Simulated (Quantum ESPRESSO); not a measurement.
# ZrO2 (Cubic zirconia): third-order response

Aim: Raman and infrared lines of ZrO2 (Cubic zirconia).

Program: Quantum ESPRESSO 8.0 development, patched. Level of theory: DFT LDA, scalar-relativistic, plane waves, PseudoDojo norm-conserving pseudopotentials. Results are calculated unless marked as measured.

Most raw output is cut from this account.

The database entry behind the starting cell differs from later determinations by our own check (about 0.5 % short), so it need not match the best structure at ambient conditions.

**1. Starting point**

The structure is cubic, space group Fm-3m (No. 225). The conventional cell has a = 5.070 Å, b = 5.070 Å, c = 5.070 Å, α = 90.00°, β = 90.00°, γ = 90.00°. Zr has 8 O at 2.20 Å nearest. Nearest to O lie 4 Zr at 2.20 Å. Farther neighbours and most contacts between anions are not listed.

**2. A probe with smearing**

A cheap run with smearing and empty bands tells whether the crystal has a gap, which decides between fixed occupations and smearing later on.

probe.in reads:

```
&CONTROL
  calculation = 'scf'
  prefix      = 'x'
  outdir      = './tmp'
  pseudo_dir  = './pseudo'
  tprnfor     = .true.
  tstress     = .true.
  verbosity   = 'high'
/
&SYSTEM
  ibrav       = 0
  nat         = 3
  ntyp        = 2
  ecutwfc     = 84.0
  occupations = 'smearing'
  smearing    = 'gaussian'
  degauss     = 0.01
/
&ELECTRONS
  conv_thr         = 1.0d-07
  mixing_beta      = 0.7
  electron_maxstep = 100
/
ATOMIC_SPECIES
 Zr     91.2240  Zr.upf
 O      15.9990  O.upf
CELL_PARAMETERS angstrom
    -2.535000000    0.000000000    2.535000000
     0.000000000    2.535000000    2.535000000
    -2.535000000    2.535000000    0.000000000
ATOMIC_POSITIONS crystal
 Zr     0.000000000   0.000000000   0.000000000
 O      0.750000000   0.750000000   0.750000000
 O      0.250000000   0.250000000   0.250000000
K_POINTS automatic
 6 6 6 0 0 0
```

Run with:

```
OMP_NUM_THREADS=1 mpirun -n 4 pw.x -nk 4 -in probe.in > probe.out
```

Wall time 5.2 s (4 MPI ranks of Intel Xeon at 2.70GHz, shared host); 19 s of CPU time.

This step gave:

| Item | Value |
| --- | --- |
| volume per atom | 10.86 Å³ |
| pressure | -7.007 GPa |
| gap on the k-mesh | 3.286 eV |

A gap of 3.3 eV opens on this mesh, so the crystal is taken as an insulator; the start stands at -7.0 GPa.

**3. Relaxing the cell and atoms**

The relaxation runs at a cutoff a fifth above that of the response, since stress converges more slowly with the basis than frequencies do. Forces and stress are brought to rest with tight thresholds.

relax.in reads:

```
&CONTROL
  calculation   = 'vc-relax'
  prefix        = 'x'
  outdir        = './tmp'
  pseudo_dir    = './pseudo'
  tprnfor       = .true.
  tstress       = .true.
  forc_conv_thr = 2.0d-05
  etot_conv_thr = 1.0d-07
  nstep         = 40
/
&SYSTEM
  ibrav       = 0
  nat         = 3
  ntyp        = 2
  ecutwfc     = 101
  occupations = 'fixed'
  nbnd        = 14
/
&ELECTRONS
  conv_thr         = 1.0d-11
  mixing_beta      = 0.7
  electron_maxstep = 100
/
&IONS
/
&CELL
  press_conv_thr = 0.2
/
ATOMIC_SPECIES
 Zr     91.2240  Zr.upf
 O      15.9990  O.upf
CELL_PARAMETERS angstrom
    -2.535000000    0.000000000    2.535000000
     0.000000000    2.535000000    2.535000000
    -2.535000000    2.535000000    0.000000000
ATOMIC_POSITIONS crystal
 Zr     0.000000000   0.000000000   0.000000000
 O      0.750000000   0.750000000   0.750000000
 O      0.250000000   0.250000000   0.250000000
K_POINTS automatic
 8 8 8 0 0 0
```

Run with:

```
OMP_NUM_THREADS=1 mpirun -n 4 pw.x -nk 4 -in relax.in > relax.out
```

Elapsed: 67 s, on 4 MPI ranks.

Step by step:

```tsv
step	energy less that of the first step (eV)	largest force (eV/Å)	pressure (GPa)	volume (Å³)
1	0.0000	0.0000	-6.96	32.58
2	-0.0174	0.0000	2.35	31.44
3	-0.0194	0.0000	-0.10	31.72
4	-0.0194	0.0000	0.00	31.71
5	-0.0194	0.0000	0.00	31.71
6	-0.0194	0.0000	0.00	31.71
```

```tsv
conventional cell, symmetrised	before	after	change
a (Å)	5.070	5.024	-0.9 %
b (Å)	5.070	5.024	-0.9 %
c (Å)	5.070	5.024	-0.9 %
volume (Å³/atom)	10.86	10.57	-2.7 %
```

The relaxed structure:

```
Zr O
1.0
    -2.51215    0.00000    2.51215
     0.00000    2.51215    2.51215
    -2.51215    2.51215    0.00000
Zr O
1 2
Direct
  0.00000 0.00000 0.00000
  0.75000 0.75000 0.75000
  0.25000 0.25000 0.25000
```

The last row of the table of steps is pw.x's closing run on a basis chosen anew for the final cell, so its energy can jump.

Read from the output:

- volume per atom: 10.57 Å³
- pressure: 0.001 GPa
- gap on the k-mesh: 3.358 eV

The volume changes by -2.7 % from the cell with which this run began.

**4. Ground state**

Perturbation theory inherits every error of the wavefunctions, so the threshold is set near the limit of the arithmetic. With a gap, occupations are fixed, which also allows the response to an electric field.

scf.in reads:

```
&CONTROL
  calculation = 'scf'
  prefix      = 'x'
  outdir      = './tmp'
  pseudo_dir  = './pseudo'
  tprnfor     = .true.
  tstress     = .true.
/
&SYSTEM
  ibrav       = 0
  nat         = 3
  ntyp        = 2
  ecutwfc     = 84.0
  occupations = 'fixed'
  nbnd        = 14
/
&ELECTRONS
  conv_thr         = 1.0d-12
  mixing_beta      = 0.7
  electron_maxstep = 100
/
ATOMIC_SPECIES
 Zr     91.2240  Zr.upf
 O      15.9990  O.upf
CELL_PARAMETERS angstrom
    -2.512151665    0.000000000    2.512151665
     0.000000000    2.512151665    2.512151665
    -2.512151665    2.512151665    0.000000000
ATOMIC_POSITIONS crystal
 Zr     0.000000000   0.000000000   0.000000000
 O      0.750000000   0.750000000   0.750000000
 O      0.250000000   0.250000000   0.250000000
K_POINTS automatic
 8 8 8 0 0 0
```

Run with:

```
OMP_NUM_THREADS=1 mpirun -n 4 pw.x -nk 4 -in scf.in > scf.out
```

It took 9.9 s on 4 MPI ranks.

Read from the output:

```yaml
pressure: -0.04300 GPa
```

The cell stands at -0.043 GPa, close enough for phonons.

**5. Zone-centre response**

At q = 0 one unit cell holds all displacements; symmetry groups them into irreducible representations that are solved one by one. The response to a field gives ε∞ and the Born charges, which polar modes need. Third-order response adds the Raman tensors.

ph.in reads:

```
phonons
&INPUTPH
  prefix = 'x'
  outdir = './tmp'
  fildyn = 'g.dyn'
  tr2_ph = 1.0d-18
  epsil  = .true.
  lraman = .true.
  elop   = .true.
/
0.000000000000 0.000000000000 0.000000000000
```

Run with:

```
OMP_NUM_THREADS=1 mpirun -n 4 ph.x -nk 4 -in ph.in > ph.out
```

Wall time 7.3 min (4 MPI ranks).

This step gave:

| Property | Result |
| --- | --- |
| miss of the charge sum rule | 1.60e-4 e |
| largest acoustic frequency at the zone centre before the sum rule | 1.29 cm⁻¹ |
| highest optical zone-centre mode (no LO-TO term) | 582.8 cm⁻¹ |
| lowest optical zone-centre mode | 265 cm⁻¹ |
| mean high-frequency dielectric constant | 5.771 |
| largest Born charge in size (third of the trace) | 5.742 e |

Born charge (rows field, columns displacement), before the sum rule (e), principal values of the symmetric part by kind of site:

```tsv
atom	atoms with these values	low	middle	high	mean
Zr1	1	5.74	5.74	5.74	5.74
O2	2	-2.87	-2.87	-2.87	-2.87
```

In full for O2:

```
-2.87  0.00  0.00
 0.00 -2.87  0.00
 0.00  0.00 -2.87
```

High-frequency dielectric tensor:

```
5.77 0.00 0.00
0.00 5.77 0.00
0.00 0.00 5.77
```

The acoustic modes at Γ come out as far as 1.3 cm⁻¹ from zero, where they should vanish, a small numerical error; the Born charges miss their sum rule by 1.6e-4 e, which is good.

**6. Modes with the sum rule**

A rigid shift of the crystal must cost nothing, but grids and finite bases break this; the acoustic sum rule is imposed before the matrix is diagonalised again. With Born charges the intensities follow, and the static dielectric tensor.

dynmat.in reads:

```
&INPUT
  fildyn = 'g.dyn'
  asr    = 'simple'
  fileig = 'dynmat.eig'
  lperm  = .true.
/
```

Run with:

```
dynmat.x -in dynmat.in > dynmat.out
```

Run time: 0.7 s. Hardware: 1 thread.

This step gave:

| Quantity | Value |
| --- | --- |
| lowest optical zone-centre mode | 265.0 cm⁻¹ |
| mean static dielectric constant | 36.53 |

Unit eigenvectors of the mass-weighted matrix after the sum rule; no LO-TO term. Modes at Γ, with each element's share of the kinetic energy:

```tsv
mode	frequency (cm⁻¹)	symmetry	Zr %	O %
1	0.0	acoustic	74	26
2	0.0	acoustic	74	26
3	0.0	acoustic	74	26
4	265.0	T1u	26	74
5	265.0	T1u	26	74
6	265.0	T1u	26	74
7	582.8	T2g	0	100
8	582.8	T2g	0	100
9	582.8	T2g	0	100
```

Displacements in mode 5 (265.0 cm⁻¹), the largest set to 1:
```
Zr1  0.09 -0.06 -0.35
O2  -0.27  0.17  1.00
O3  -0.27  0.17  1.00
```

Displacements in mode 8 (582.8 cm⁻¹), the largest set to 1:
```
Zr1  0.00  0.00  0.00
O2   0.88  1.00  0.00
O3  -0.88 -1.00  0.00
```

Degenerate modes summed, no LO-TO term. Infrared lines, with heights relative to the strongest:

```tsv
position (cm⁻¹)	lines merged	label	IR intensity, relative
265	3	T1u	100
583	3	T2g	0.0
```

Degenerate modes summed. Lines of the Raman spectrum (strongest = 100):

```tsv
position (cm⁻¹)	lines merged	label	Raman activity, relative
265	3	T1u	0.0
583	3	T2g	100
```

Static dielectric tensor (ions relaxed, fixed cell):

```
36.53  0.00  0.00
 0.00 36.53  0.00
 0.00  0.00 36.53
```

The rule moves no optical mode by more than 0.1 cm⁻¹.

**7. Sum rules set otherwise: a sum rule for molecules or wires on a crystal**

This rule also removes rotations, which suits molecules and not a crystal; it is tried to see the harm.

dynmat.in reads:

```
&INPUT
  fildyn = 'g.dyn'
  asr    = 'zero-dim'
  fileig = 'dynmat.eig'
  lperm  = .true.
/
```

Run with:

```
dynmat.x -in dynmat.in > dynmat.out
```

Run time: 0.72 s. Hardware: 1 thread.

The run ended normally, but on settings that are not sound.

The fault: a sum rule for molecules or wires on a crystal; 2 optical modes are projected out to zero frequency, as if they were rotations, and the static dielectric tensor is spoilt.

For a crystal the rule has to be 'simple' or 'crystal'.

Zone-centre frequencies as printed; negative means imaginary. Modes:

```tsv
mode	frequency (cm⁻¹)
1	0
2	0
3	0
4	0
5	0
6	265
7	446.6
8	446.6
9	582.8
```

**8. Sum rules set otherwise (asr crystal)**

The rule can be imposed in more than one way; the choices should agree where the raw error is small.

dynmat.in reads:

```
&INPUT
  fildyn = 'g.dyn'
  asr    = 'crystal'
  fileig = 'dynmat.eig'
  lperm  = .true.
/
```

Run with:

```
dynmat.x -in dynmat.in > dynmat.out
```

Run time: 0.71 s. Hardware: 1 thread.

Zone-centre frequencies as printed; negative means imaginary. Modes:

```tsv
mode	frequency (cm⁻¹)
1	0
2	0
3	0
4	265
5	265
6	265
7	582.8
8	582.8
9	582.8
```

Against the first rule no mode moves by more than 0.1 cm⁻¹.

**9. Modes along a direction of q (1 0 0)**

A longitudinal polar mode sets up a macroscopic field that stiffens it; the term hangs on the direction from which q goes to zero.

dynmat.in reads:

```
&INPUT
  fildyn = 'g.dyn'
  asr    = 'simple'
  fileig = 'dynmat.eig'
  q(1)   = 1.0
  q(2)   = 0.0
  q(3)   = 0.0
/
```

Run with:

```
dynmat.x -in dynmat.in > dynmat.out
```

Run time: 0.76 s. Hardware: 1 thread.

Read from the output:

```yaml
highest_mode_moved_by_the_lo_to_term: 666.7 cm⁻¹
```

Zone-centre frequencies as printed; negative means imaginary. Modes:

```tsv
mode	frequency (cm⁻¹)
1	0
2	0
3	0
4	265
5	265
6	582.8
7	582.8
8	582.8
9	666.7
```

The field moves one mode, from 265 to 667 cm⁻¹; the others stay.

**10. Summary of results**

```json
{
  "space group after relaxation": "Fm-3m",
  "volume per atom": "10.6 Å³",
  "gap on the k-mesh": "3.36 eV",
  "highest optical zone-centre mode (no LO-TO term)": "582.8 cm⁻¹",
  "lowest optical zone-centre mode": "265.0 cm⁻¹",
  "highest mode moved by the LO-TO term": "666.7 cm⁻¹",
  "mean high-frequency dielectric constant": "5.77",
  "largest Born charge in size (third of the trace)": "5.74 e",
  "mean static dielectric constant": "36.5",
  "imaginary optical modes at the zone centre (no q mesh in this session)": "none"
}
```

In words: The largest Raman activity of ZrO2 (Cubic zirconia) lies at 583 cm⁻¹ and the strongest infrared line at 265 cm⁻¹ (transverse modes). At the LDA level the optical modes of ZrO2 (Cubic zirconia) at the zone centre (no LO-TO term) run from 265 to 583 cm⁻¹. Along the directions run, the highest mode that the macroscopic field moves lies at 667 cm⁻¹. Lattice motion raises the mean dielectric constant from 5.771 to 36.53. The Born charge of O is -2.871 e against a formal charge of -2: displacements drive charge along the bonds, a mark of mixed ionic and covalent bonding and of large LO-TO splittings. Of the 6 optical modes, 3 are infrared active alone and 3 are Raman active alone; inversion symmetry keeps the two sets apart. These are harmonic frequencies at zero temperature: anharmonic shifts and linewidths and thermal expansion are left out. The build is a development version in which the Raman tensors of release 7.5 are mended; dynmat.x leaves out the electro-optic term of LO lines.

[Host names and launcher messages were left out of these logs when they were recorded.]

[Logs are printed without paths, hosts, clocks, repeated set-up lines and the standing remarks that a program may print on its own settings, such as how far it seeks lower states.]

[Hosts, paths, dates, database ids (printed as entryN), source tags and the programs' standing remarks are cut or masked in the printed files.]
